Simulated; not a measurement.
# Moving the knobs of a GW run on ZrO2 (P2_1/c), part 2 of 2

A base run on ZrO2 (P2_1/c), then changed inputs.

G0W0 on PBE, plane waves, PAW; PAW set soft_1. Known limits of the many-body steps: not at the basis limit; no spin-orbit coupling; coarse k mesh.

So far. Step 2 (The base run: 2×2×2 mesh, 358 empty bands, screening to …): The gap on the mesh goes from 3.71 eV to 5.13 eV, a correction of +1.43 eV. Between the two edge states, bare exchange in place of the xc potential would open the gap by 11.14 eV, and correlation takes back 9.71 eV.

## (4) Variant: all filled levels at the zone centre

The input, input.yaml:

```yaml
crystal:
  lattice:
    - [5.1462, 0.0, 0.0]
    - [0.0, 5.2082, 0.0]
    - [-0.8543355407, 0.0, 5.2463940982]
  atoms:
    - { symbol: Zr, position: [0.2754, 0.0395, 0.2083] }
    - { symbol: Zr, position: [0.7246, 0.5395, 0.2917] }
    - { symbol: Zr, position: [0.7246, 0.9605, 0.7917] }
    - { symbol: Zr, position: [0.2754, 0.4605, 0.7083] }
    - { symbol: O, position: [0.07, 0.3317, 0.3447] }
    - { symbol: O, position: [0.93, 0.8317, 0.1553] }
    - { symbol: O, position: [0.93, 0.6683, 0.6553] }
    - { symbol: O, position: [0.07, 0.1683, 0.8447] }
    - { symbol: O, position: [0.4496, 0.7569, 0.4792] }
    - { symbol: O, position: [0.5504, 0.2569, 0.0208] }
    - { symbol: O, position: [0.5504, 0.2431, 0.5208] }
    - { symbol: O, position: [0.4496, 0.7431, 0.9792] }
kpoints:
  mp_grid: { grid: [2, 2, 2] }
hamiltonian:
  xc: pbe
  pseudopotentials: { kind: paw, paw: { folder: soft_1 } }
scf:
  occupations: { method: fixed }
gw:
  n_empty_bands: 319
  ecut_chi: 100
  qp_bands: [lowest, c2]
  qp_kpoints: [[0, 0, 0]]
  screening: { model: contour_deformation }
```

Started as:

```
$ dft run input.yaml --threads 3 --pin off --max-ram 92160MiB --backend cuda --events-out ev --progress --plain --runs-dir out --devices 1 --max-vram 13GiB
```

Numbers of over 12 decimals in the logs are rounded to 6 here.

The log of the run:

```text
GPUs: using 1 of 1 available (devices: 1).
[...]
GPU FFT provider: cuFFT
GPU libraries: cuBLAS 13.8.2, cuFFT 12.4.0, cuSOLVER 12.3.4
Crystal: 12 atoms, lattice volume = 140.616 Å³
Basis set: ecut = 420 eV, 2751 PW (Γ)
Bands: 60, of which v1, the nominal top of the filled ones, is band 48 counted from 1 (47 counted from 0)
Symmetry: 4 space group operations
[...]
k-points: 8
[...]
GPU buffer pool allocated for 46656 grid points (all kernels)
[...]
SCF iter   1: F=—  HF=-21296.669926 eV  |F-HF|=—  |Δ(HF+E_count)|=         —  Δρ=5.72e-2  dr2=4.56e0  ethr=3.10e-3  ⟨swp⟩=3.5  Hψ=1597  notcnv=0  defer=62
[...]
SCF iter   9: F=-21296.179672 eV  HF=-21296.179672 eV  |F-HF|=1.57e-8  |Δ(HF+E_count)|=   1.23e-6  Δρ=4.68e-6  dr2=2.76e-8  ethr=1.04e-10  ⟨swp⟩=12.5  Hψ=1987  notcnv=0
SCF 1 converged in 9 iterations: F = -21296.179672 eV  dr2 = 2.76e-8
[...]
G₀W₀ screening: q 1/8
[... further progress lines ...]
[...]
SCF converged after 9 iterations
Free energy (F): -21296.179672 eV
[...]
Internal energy: -21296.179672 eV  (E = F + TS)
E sigma→0 (E₀):  -21296.179672 eV
Fermi energy:    10.467062 eV
[...]
--- Band table (eV; the first three rows and the last of 8) ---
  k-point 0: bands = [... 44 lower, 9.8824, 9.9928, 10.2832, 10.4671, 14.5284, 14.8680, 15.1682, 15.4401, ... 8 higher]
  k-point 1: bands = [... 44 lower, 9.7598, 9.7598, 10.0236, 10.0236, 14.7701, 14.7701, 15.0249, 15.0249, ... 8 higher]
  k-point 2: bands = [... 44 lower, 9.6675, 9.6675, 10.0671, 10.0671, 15.0518, 15.0518, 15.3870, 15.3870, ... 8 higher]
  k-point 7: bands = [... 44 lower, 9.4814, 9.4814, 9.7917, 9.7917, 14.6267, 14.6267, 15.1454, 15.1454, ... 8 higher]
[...]
`?` marks the rows in doubt; gw_qp.tsv's column doubts and the gw_qp event give each row's grounds
[...]
0     1    -37.0289   -41.8512    12.4679   -28.1614  0.6982   -38.3059   -38.2509  root
     0     2    -36.9674   -41.9069    12.4603   -28.2564  0.6934   -38.2085   -38.1577  root
     0     3    -36.9583   -41.9153    12.4551   -28.2690  0.6937   -38.2000   -38.1495  root
     0     4    -36.9575   -41.9151    12.4519   -28.2690  0.6942   -38.2031   -38.1516  root
     0     5    -15.6837   -33.2225     7.8722   -24.1856  0.7156   -16.8694   -16.8484  root
     0     6    -15.6192   -33.2341     7.8489   -24.2182  0.7160   -16.8086   -16.7860  root
     0     7    -15.6090   -33.1668     7.7483   -24.2271  0.7174   -16.8242   -16.8004  root
     0     8    -15.2714   -33.3422     7.3182   -24.7553  0.7281   -16.5731   -16.5401  root
[...]
0    18     -6.1421   -33.4261    10.0366   -21.9598  0.7139    -7.6739    -7.5718  root ?
     0    19     -5.9505   -33.5322     9.9118   -22.1362  0.7212    -7.5509    -7.4348  root ?
     0    20     -5.8690   -33.5662     9.7129   -22.3758  0.7267    -7.4534    -7.3466  root ?
[...]
0    47     10.2832   -26.4973     4.7726   -21.3405  0.7599     9.8972     9.8990  root
     0    48     10.4671   -25.8600     4.8381   -20.6170  0.7502    10.0600    10.0622  root
     0    49     14.5284   -10.1339    -5.1119   -16.2241  0.8047    15.5171    15.5066  root
     0    50     14.8680   -10.8763    -5.4778   -17.4977  0.7972    16.0275    16.0116  root
```

It took 15 s on 1 × NVIDIA H100 80GB HBM3 (shared by 6 runs) with 3 threads of AMD EPYC 7R13 (Zen 3), shared host; peak memory 1.2 GiB.

Absolute levels on the run's own zero. QP, by row, the first 40 of 50 rows:

```
k index  band  KS (eV)  Sigma_x (eV)  Sigma_c (eV)  Vxc (eV)       Z  QP linearised (eV)  QP (eV)  source          doubts
      0     1   -37.03        -41.85         12.47    -28.16  0.6982              -38.31   -38.25    root                
      0     2   -36.97        -41.91         12.46    -28.26  0.6934              -38.21   -38.16    root                
      0     3   -36.96        -41.92         12.46    -28.27  0.6937               -38.2   -38.15    root                
      0     4   -36.96        -41.92         12.45    -28.27  0.6942               -38.2   -38.15    root                
      0     5   -15.68        -33.22         7.872    -24.19  0.7156              -16.87   -16.85    root                
      0     6   -15.62        -33.23         7.849    -24.22   0.716              -16.81   -16.79    root                
      0     7   -15.61        -33.17         7.748    -24.23  0.7174              -16.82    -16.8    root                
      0     8   -15.27        -33.34         7.318    -24.76  0.7281              -16.57   -16.54    root                
      0     9   -15.19        -33.37         7.207    -24.85  0.7321              -16.53   -16.49    root                
      0    10   -15.13        -33.35         7.092    -24.91  0.7375              -16.52   -16.48    root                
      0    11   -15.07        -33.36         7.015       -25  0.7381              -16.46   -16.42    root                
      0    12   -15.04        -33.39         7.008    -25.03  0.7393              -16.42   -16.38    root                
      0    13      -15        -33.42         6.989    -25.08  0.7394              -16.38   -16.34    root                
      0    14   -14.97        -33.44          6.92    -25.19  0.7373              -16.34    -16.3    root                
      0    15   -14.93        -33.48         6.952     -25.2  0.7376              -16.29   -16.26    root                
      0    16   -14.84        -33.49         6.873     -25.3  0.7389               -16.2   -16.16    root                
      0    17   -7.114        -32.79         10.34    -21.14  0.6544              -8.495   -8.424    root                
      0    18   -6.142        -33.43         10.04    -21.96  0.7139              -7.674   -7.572    root  energies_apart
      0    19    -5.95        -33.53         9.912    -22.14  0.7212              -7.551   -7.435    root  energies_apart
      0    20   -5.869        -33.57         9.713    -22.38  0.7267              -7.453   -7.347    root  energies_apart
      0    21   -5.342        -33.74         9.665     -22.6  0.7354              -6.902   -6.812    root                
      0    22   -5.253         -33.9         9.349    -23.11  0.7314              -6.755   -6.699    root                
      0    23   -5.037           -34         9.117    -23.38  0.7562              -6.635   -6.542    root                
      0    24   -4.923        -34.05         9.059    -23.48   0.757              -6.515    -6.43    root                
      0    25    5.474         -22.6         5.449    -16.42  0.6975               4.724    4.743    root                
      0    26    5.478        -23.15         5.458    -16.96  0.7039               4.729    4.744    root                
      0    27    5.942        -24.38         5.293    -18.45  0.7204               5.303    5.314    root                
      0    28    6.088        -24.29          5.33    -18.29  0.7171               5.415    5.424    root                
      0    29    6.096        -23.64         5.316    -17.57  0.7187               5.333    5.343    root                
      0    30    6.445        -23.65         5.075    -17.89   0.719               5.753     5.76    root                
      0    31    7.261        -25.34         5.018    -19.71  0.7397               6.645    6.653    root                
      0    32    7.402        -25.65         5.078    -20.01  0.7388               6.835    6.841    root                
      0    33    7.687        -24.69         5.055    -18.96   0.739               7.009    7.018    root                
      0    34    7.897        -25.01         4.996    -19.38  0.7438               7.261    7.268    root                
      0    35    7.918        -25.33         4.955    -19.81  0.7432               7.346    7.351    root                
      0    36    7.991        -24.46         4.974    -18.84  0.7399               7.334    7.342    root                
      0    37    8.614        -25.43         4.885    -19.98  0.7505               8.036    8.041    root                
      0    38     8.67        -25.33         4.877    -19.91  0.7506               8.122    8.127    root                
      0    39    8.711        -25.12         4.756    -19.86    0.75               8.199    8.203    root                
      0    40    8.735        -25.27         4.886    -19.83  0.7485               8.179    8.184    root
```

Against the base:

```
              setting        base       variant
          empty bands         358           319
screening cutoff (eV)         108           100
         levels asked    v4 to c4  lowest to c2
         points asked  band edges   [[0, 0, 0]]
```

## (5) Summary of results

- base: 5.13 eV, 17 s
- coarser q mesh: 5.18 eV, 9.3 s
- all filled levels at the zone centre: direct gap at the listed points 5.44 eV, 15 s

Coarser q mesh: the gap moves by +0.05 eV; such settings are too crude to quote. The variant differs from the base in empty bands, screening cutoff and q mesh together, so the change can't be laid to one of them. All filled levels at the zone centre: only the listed points were computed; the least direct gap there is 5.44 eV, with empty bands, screening cutoff, levels asked and points asked changed against the base. All runs here use a coarse mesh and modest cutoffs; they test settings and are not final values. The 2×2×2 mesh is coarse for this cell (its supercell is 10 Å along the shortest edge). The RPA ε∞ on it, from the PBE start, is 4.82, 5.24 and 5.25; such meshes misread the long-range screening, most where the gap is narrow. The many-body steps are scalar-relativistic: spin-orbit coupling is not in them.

[Paths, hosts, dates, memory and timing lines, banners, echoed tables and standing remarks are left out of the program output.]

[Logs are printed without paths, hosts, clocks, repeated set-up lines and the standing remarks that a program may print on its own settings, such as how far it seeks lower states.]

[Runs of the session that timed out or met a known fault of the program may be left out.]

[Cells called generated may have been cut or substituted from an entry of the Crystallography Open Database or the Materials Project.]

[Hosts, paths, dates, database ids (printed as entryN), source tags and the programs' standing remarks are cut or masked in the printed files.]
